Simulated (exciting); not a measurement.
Two BSE runs for the O K edge of ZrO2, space group P4_2/nmc. Run A: exciting, all-electron LAPW+lo, PBE, exchange and screened direct term (singlet BSE), 4×4×3 shifted k points, 35 conduction bands, |G+q| up to 3 bohr⁻¹, full RPA screening with nempty = 60, Lorentzian half width 0.45 eV. Run B differs in one setting: k mesh, kernel cutoff, basis, band set, screening or width.

Energy from the Kohn–Sham onset, core level to the lowest empty state found on the meshes used; one zero for both, scaled to A's maximum:

```csv
E (eV),A,B
-6.0,0.01,0.04
-5.5,0.02,0.05
-5.0,0.02,0.06
-4.5,0.02,0.07
-4.0,0.03,0.08
-3.5,0.04,0.10
-3.0,0.05,0.13
-2.5,0.07,0.17
-2.0,0.12,0.23
-1.5,0.22,0.31
-1.0,0.57,0.41
-0.5,0.89,0.48
0.0,0.59,0.49
0.5,0.47,0.49
1.0,0.40,0.51
1.5,0.62,0.56
2.0,0.99,0.61
2.5,0.87,0.61
3.0,0.77,0.57
3.5,0.57,0.51
4.0,0.43,0.44
4.5,0.33,0.39
5.0,0.31,0.34
5.5,0.28,0.31
6.0,0.26,0.29
6.5,0.23,0.27
7.0,0.19,0.25
7.5,0.17,0.24
8.0,0.16,0.25
8.5,0.21,0.27
9.0,0.39,0.31
9.5,0.45,0.33
10.0,0.37,0.33
10.5,0.32,0.33
11.0,0.33,0.33
11.5,0.43,0.34
12.0,0.44,0.33
12.5,0.35,0.31
13.0,0.27,0.29
13.5,0.24,0.27
14.0,0.24,0.26
14.5,0.25,0.26
15.0,0.29,0.25
15.5,0.30,0.24
16.0,0.23,0.23
16.5,0.17,0.21
17.0,0.16,0.20
17.5,0.16,0.19
18.0,0.17,0.20
18.5,0.19,0.20
19.0,0.22,0.21
19.5,0.25,0.22
20.0,0.28,0.23
20.5,0.28,0.23
21.0,0.26,0.22
21.5,0.23,0.21
22.0,0.20,0.19
22.5,0.18,0.18
```

Which is the likeliest?

The half width (eV) from 0.45 to 1.35. The spectrum differs from run A by 28 % r.m.s. The highest maximum lies at 2.3 eV (0.62), against 2.0 eV (1.00). Only the width of each line changes; the area stays. A table step wider than the lines misses their tops. Other settings could leave a like mark; this is the change that was made.

Measured cost of this study's runs, whether or not they are used above (exciting, PBE, LAPW, ZrO2, 6 atoms, k-mesh 4×4×3), on shared hosts:

| run | empty bands | hardware | runs | wall time |
| --- | --- | --- | --- | --- |
| SCF | – | 2 MPI ranks of Arm Neoverse V2 | 3 | 74 to 76 s each |
| core-level BSE | 35 | 2 MPI ranks of Arm Neoverse V2 | 1 | 28 min |
| independent-particle core spectrum, from stored matrix elements | 35 | 2 threads of Arm Neoverse V2 | 1 | 1.5 s |
| core-level BSE without the direct term, from stored matrix elements | 35 | 2 threads of Arm Neoverse V2 | 1 | 27 s |
| core-level BSE, from stored matrix elements | 35 | 2 threads of Arm Neoverse V2 | 1 | 28 s |

Each time is that of one step. Some steps read the files of earlier runs, which need not all be listed here.

[Banner, clock and machine lines of the logs are left out without a mark of their own.]

[Logs are printed without paths, hosts, clocks, repeated set-up lines and the standing remarks that a program may print on its own settings, such as how far it seeks lower states.]

[Hosts, paths, dates, database ids (printed as entryN), source tags and the programs' standing remarks are cut or masked in the printed files.]
